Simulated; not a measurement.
# TaSe2 (R-3m): Migdal–Eliashberg transition temperature, part 2 of 2

What Tc do the phonons of TaSe2 (R-3m) give, and how does it depend on μ*? The cell shown first is a relaxed one, from steps not shown here.

DFT PBEsol, scalar-relativistic, plane waves, PAW; PAW set soft_1.

So far: The cell after earlier relaxation steps; Coupling and resistivity: Fermi–Dirac smearing of 0.25 eV.

In doubt: the program doubts the meshes or the phonons of the coupling sums, which bears on λ, Tc and transport values.

**2. Coupling and resistivity: Fermi–Dirac smearing of 0.25 eV (continued)**

The Eliashberg function α²F has structure finer than the step of the table below, so its rows give means over 1 meV, whole bins alone (the curve runs from 0.128 to 32.5 meV). Peaks (meV: height): α²F 3.7: 1.32, 6.0: 0.974, 8.8: 0.656, 18.5: 0.623, 25.9: 0.255, 27.2: 0.323; Ta 3.7: 1.05, 6.0: 0.741, 18.5: 0.184; Se 3.7: 0.274, 6.0: 0.234, 18.5: 0.439, 19.3: 0.380, 24.4: 0.212, 25.9: 0.226, 27.2: 0.267.

Table of Eliashberg function α²F by phonon energy; means over each step:

```
phonon energy (meV)      α²F       Ta       Se
                  1   5.2e-4   2.5e-4   2.3e-4
                  2  0.00304  0.00163  0.00139
                  3    0.311    0.245   0.0664
                  4     1.10    0.870    0.234
                  5     1.06    0.824    0.231
                  6    0.781    0.605    0.176
                  7    0.622    0.494    0.129
                  8    0.556    0.442    0.115
                  9    0.355    0.275   0.0791
                 10    0.104   0.0790   0.0253
                 11   0.0153   0.0109  0.00432
                 12        0        0        0
                 13        0        0        0
                 14        0        0        0
                 15        0        0        0
                 16        0        0        0
                 17        0        0        0
                 18    0.184   0.0556    0.129
                 19    0.409   0.0854    0.324
                 20    0.304   0.0286    0.275
                 21    0.232   0.0125    0.219
                 22    0.155  0.00696    0.148
                 23    0.110  0.00500    0.105
                 24    0.128  0.00558    0.122
                 25    0.151   0.0134    0.138
                 26    0.146   0.0225    0.123
                 27    0.244   0.0465    0.197
                 28    0.197   0.0632    0.134
                 29   0.0733   0.0268   0.0465
                 30   0.0289   0.0118   0.0170
                 31   0.0210  0.00916   0.0119
                 32   0.0157  0.00705  0.00864
```

Anisotropic full-bandwidth solution, weighted at the Fermi level. Gaps:

```
 mu*  T (K)  mean gap (meV)  5 % (meV)  95 % (meV)  mean Z
 0.1   2.86            2.24       1.72        2.66    2.74
 0.1   5.73            2.16       1.66        2.55    2.75
 0.1   8.59            1.77       1.38        2.06    2.85
 0.1   10.3             1.2      0.948        1.39    2.96
0.13    2.6            1.99       1.48         2.4    2.78
0.13   5.19            1.91       1.42         2.3    2.78
0.13   7.79            1.57       1.18        1.87    2.87
0.13   9.35            1.07      0.815        1.26    2.97
0.16   2.35            1.76       1.26        2.16    2.82
0.16    4.7            1.69       1.21        2.07    2.82
0.16   7.05            1.39       1.01        1.68    2.89
0.16   8.46            0.95      0.693        1.14    2.98
```

dTc/da2F against phonon energy:

```
phonon energy (meV)  dTc/da2F (K/meV)
                  1             0.610
                  2              1.13
                  3              1.49
                  4              1.71
                  5              1.81
                  6              1.85
                  7              1.84
                  8              1.80
                  9              1.74
                 10              1.68
                 11              1.62
                 12              1.55
                 13              1.49
                 14              1.43
                 15              1.37
                 16              1.32
                 17              1.26
                 18              1.21
                 19              1.16
                 20              1.11
                 21              1.07
                 22              1.03
                 23             0.993
                 24             0.956
                 25             0.921
                 26             0.889
                 27             0.859
                 28             0.829
                 29             0.801
                 30             0.774
                 31             0.749
                 32             0.726
```

Table of share of the Fermi-level states by lambda of a state:

```
lambda of a state  share of the Fermi-level states
            0.841                           0.0039
            0.948                           0.0035
            1.050                           0.0699
            1.160                           0.0819
            1.270                           0.0328
            1.370                           0.0184
            1.480                           0.0341
            1.590                            0.117
            1.690                            0.086
            1.800                           0.0307
            1.910                           0.0846
            2.010                           0.0042
            2.120                           0.0337
            2.230                           0.0299
            2.330                           0.0281
            2.440                           0.0708
            2.550                           3.0e-4
            2.650                           3.0e-4
            2.760                           0.0158
            2.870                           0.0436
            2.970                           0.0217
            3.080                                0
            3.190                           0.0791
            3.290                            0.109
```

**3. Outcome**

```yaml
meshes: q 3×3×3, k 9×9×9, scattering 12×12×12
coupling_constant_lambda: 2.07
log_mean_phonon_energy_omega_log: 5.57 meV
allen_dynes_tc_at_mu_star_0p1: 11.9 K
allen_dynes_tc_at_mu_star_0p13: 10.8 K
anisotropic_eliashberg_tc_at_mu_star_0p1: 11.5 K
anisotropic_eliashberg_tc_at_mu_star_0p13: 10.4 K
```

In words: In the last run (PBEsol, q 3×3×3, k 9×9×9, scattering 12×12×12), with λ = 2.1 and ħω_log = 5.57 meV, Tc at μ* = 0.13 is 8.9 K by McMillan's formula, 11 K by Allen and Dynes's and 10 K by the anisotropic Eliashberg equations. Raising μ* from 0.10 to 0.16 lowers the Allen–Dynes value from 12 to 9.8 K. The mean gap at a quarter of Tc gives 2Δ/k_B Tc = 4.44, against 3.53 in weak-coupling theory. The gap spreads from 1.5 to 2.4 meV over nine tenths of the Fermi surface. By the run's own test λ is not converged in the fine mesh: it moves by 2 % between the two finest. The run's transport test calls it not converged in the mesh; ρ(300 K) moves by 46 % in the component that moves most. In 1 of the runs shown, the last among them, the interpolated phonons dip below zero somewhere, which the program warns of. These meshes are coarse. A wide smearing, an electronic temperature of thousands of kelvin, holds the lattice stable and may only mask the instability. No spin–orbit coupling, which matters for Ta. μ* is a typed number, phonons are harmonic, and spin fluctuations are left out; at μ* = 0.13 McMillan's formula turns 1 % in λ into about 0.72 % in Tc.

The run (DFPT phonons and electron-phonon coupling, PBEsol, TaSe2, 3 atoms, k-mesh 9×9×9, cutoff 420 eV, q-mesh 3×3×3, dense mesh 12×12×12) took 33 min on 4 threads of Arm Neoverse V1, shared host.

[Logs are printed without paths, hosts, clocks, repeated set-up lines and the standing remarks that a program may print on its own settings, such as how far it seeks lower states.]

[Hosts, paths, dates, database ids (printed as entryN), source tags and the programs' standing remarks are cut or masked in the printed files.]
